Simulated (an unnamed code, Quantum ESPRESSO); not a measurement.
# KBr (Pm-3m): what goes wrong in a phonon run, part 2 of 2

Aim: a sound run on KBr (Pm-3m), then inputs with one fault each.

Quantum ESPRESSO 7.5; DFT LDA, scalar-relativistic, plane waves, JTH PAW pseudopotentials.

So far. Step 2 (Ground state): The cell stands at 0.01 GPa, close enough for phonons.

## Step 3: Linear response on the mesh (continued)

Frequencies (cm⁻¹) at each irreducible wavevector; negative means imaginary. Frequencies by wavevector:

```csv
q (fractions),star,mode 1,mode 2,mode 3,mode 4,mode 5,mode 6
0 0 0,1,1.48,1.48,1.48,106.3,106.3,106.3
0 0 -0.5,3,57.79,57.79,81.49,81.49,110.6,157
0 -0.5 -0.5,3,49.35,76.23,85.53,85.53,130.3,130.3
-0.5 -0.5 -0.5,1,96.48,96.48,96.48,117.7,117.7,117.7
```

Optical modes; normalised displacements of the dynamical-matrix file. Modes at Γ, with each element's share of the kinetic energy:

```csv
mode,frequency (cm⁻¹),symmetry,K %,Br %
1,106.3,T1u,67,33
2,106.3,T1u,67,33
3,106.3,T1u,67,33
```

Displacements in mode 1 (106.3 cm⁻¹), the largest set to 1:
```
K1   0.00  0.00 -1.00
Br2  0.00  0.00  0.49
```

Born charge (rows field, columns displacement), before the sum rule (e), principal values of the symmetric part by kind of site:

```csv
atom,atoms with these values,low,middle,high,mean
K1,1,1.20,1.20,1.20,1.20
Br2,1,-1.20,-1.20,-1.20,-1.20
```

In full for Br2:

```
-1.20  0.00  0.00
 0.00 -1.20  0.00
 0.00  0.00 -1.20
```

High-frequency dielectric tensor:

```
3.15 0.00 0.00
0.00 3.15 0.00
0.00 0.00 3.15
```

The acoustic modes at Γ come out as far as 1.5 cm⁻¹ from zero, where they should vanish, a small numerical error; the Born charges miss their sum rule by 0.0071 e, which is good.

## Step 4: Linear response at Γ: too few response iterations

It starts from a fresh copy of the ground state of step 2.

ph.in

```
phonons
&INPUTPH
  prefix   = 'x'
  outdir   = './tmp'
  fildyn   = 'b.dyn'
  tr2_ph   = 1.0d-18
  epsil    = .true.
  niter_ph = 3
/
0.000000000 0.000000000 0.000000000
```

Command:

```
> OMP_NUM_THREADS=1 mpirun -n 4 ph.x -nk 4 -in ph.in > ph.out
```

The program printed:

```text
[banners, grids, parts of the stress and lines that vanish by symmetry left out]
[banner, memory and clock lines left out]
Program PHONON v.7.5

[...]
Exchange-correlation= PW
                           (   1   4   0   0   0   0   0)
[...]
kinetic-energy cut-off    =      40.0000  Ry
     charge density cut-off    =     200.0000  Ry
     convergence threshold     =      1.0E-18
[...]
Exchange-correlation= PW
                           (   1   4   0   0   0   0   0)
[...]
q = (   0.0000000   0.0000000   0.0000000 )
     49 Sym.Ops. (with q -> -q+G )
     G cutoff =  265.7521  (  18037 G-vectors)     FFT grid: ( 36, 36, 36)
     G cutoff =  212.6017  (  13037 G-vectors)  smooth grid: ( 30, 30, 30)
     number of k points=    20
[...]
Mode symmetry, O_h (m-3m)  point group:
[...]
Dielectric constant
[...]
End of electric fields calculation
```

The run ended with an error.

The fault: too few response iterations.

The loop was cut before tr2_ph was met; niter_ph has to be raised, or the run recovered.

## Step 5: Self-consistent run for the response: a cutoff typed in eV

scf.in

```
&CONTROL
  calculation = 'scf'
  prefix      = 'x'
  outdir      = './tmp'
  pseudo_dir  = './pseudo'
  tprnfor     = .true.
  tstress     = .true.
/
&SYSTEM
  ibrav       = 0
  nat         = 2
  ntyp        = 2
  ecutwfc     = 544
  ecutrho     = 2720.0
  occupations = 'fixed'
  nbnd        = 10
/
&ELECTRONS
  conv_thr         = 1.0d-10
  mixing_beta      = 0.7
  electron_maxstep = 60
/
ATOMIC_SPECIES
 K      39.0983  K.upf
 Br     79.9040  Br.upf
CELL_PARAMETERS angstrom
     3.832695647    0.000000000    0.000000000
     0.000000000    3.832695647    0.000000000
     0.000000000    0.000000000    3.832695647
ATOMIC_POSITIONS crystal
 K      0.000000000   0.000000000   0.000000000
 Br     0.500000000   0.500000000   0.500000000
K_POINTS automatic
 6 6 6 0 0 0
```

Command:

```
> OMP_NUM_THREADS=1 mpirun -n 4 pw.x -nk 4 -in scf.in > scf.out
```

The program printed:

```text
[banners, grids, parts of the stress and lines that vanish by symmetry left out]
[banner, memory and clock lines left out]
Program PWSCF v.7.5

[...]
kinetic-energy cutoff     =     544.0000  Ry
     charge density cutoff     =    2720.0000  Ry
     scf convergence threshold =      1.0E-10
[...]
Exchange-correlation= SLA PW NOGX NOGC
                           (   1   4   0   0   0   0   0)
[...]
48 Sym. Ops., with inversion, found
[...]
number of k points=    20
[...]
iteration # 11     ecut=   544.00 Ry     beta= 0.70
     Davidson diagonalization with overlap
     ethr =  4.66E-11,  avg # of iterations =  1.0

[key lines of the parts left out:]
total energy              =    -307.81733015 Ry
```

The estimated accuracy by cycle runs 5e-01, 1e-01, 2e-03, ..., 2e-06, 1e-07, 1e-07 eV.

The run was cut off at its time limit.

The fault: a cutoff typed in eV.

pw.x reads Rydberg, so the basis is 13.6 times higher in energy and about 50 times larger than meant.

## Step 6: Results

| Item | Value |
| --- | --- |
| Too few response iterations (ph.x) | stopped with an error |
| A cutoff typed in eV (pw.x) | cut off at the time limit |

In words: With too few response iterations the run ends without a converged result. With a cutoff typed in eV the run met its time limit without a result.

[Host names and launcher messages were left out of these logs when they were recorded.]

[Logs are printed without paths, hosts, clocks, repeated set-up lines and the standing remarks that a program may print on its own settings, such as how far it seeks lower states.]

[Hosts, paths, dates, database ids (printed as entryN), source tags and the programs' standing remarks are cut or masked in the printed files.]
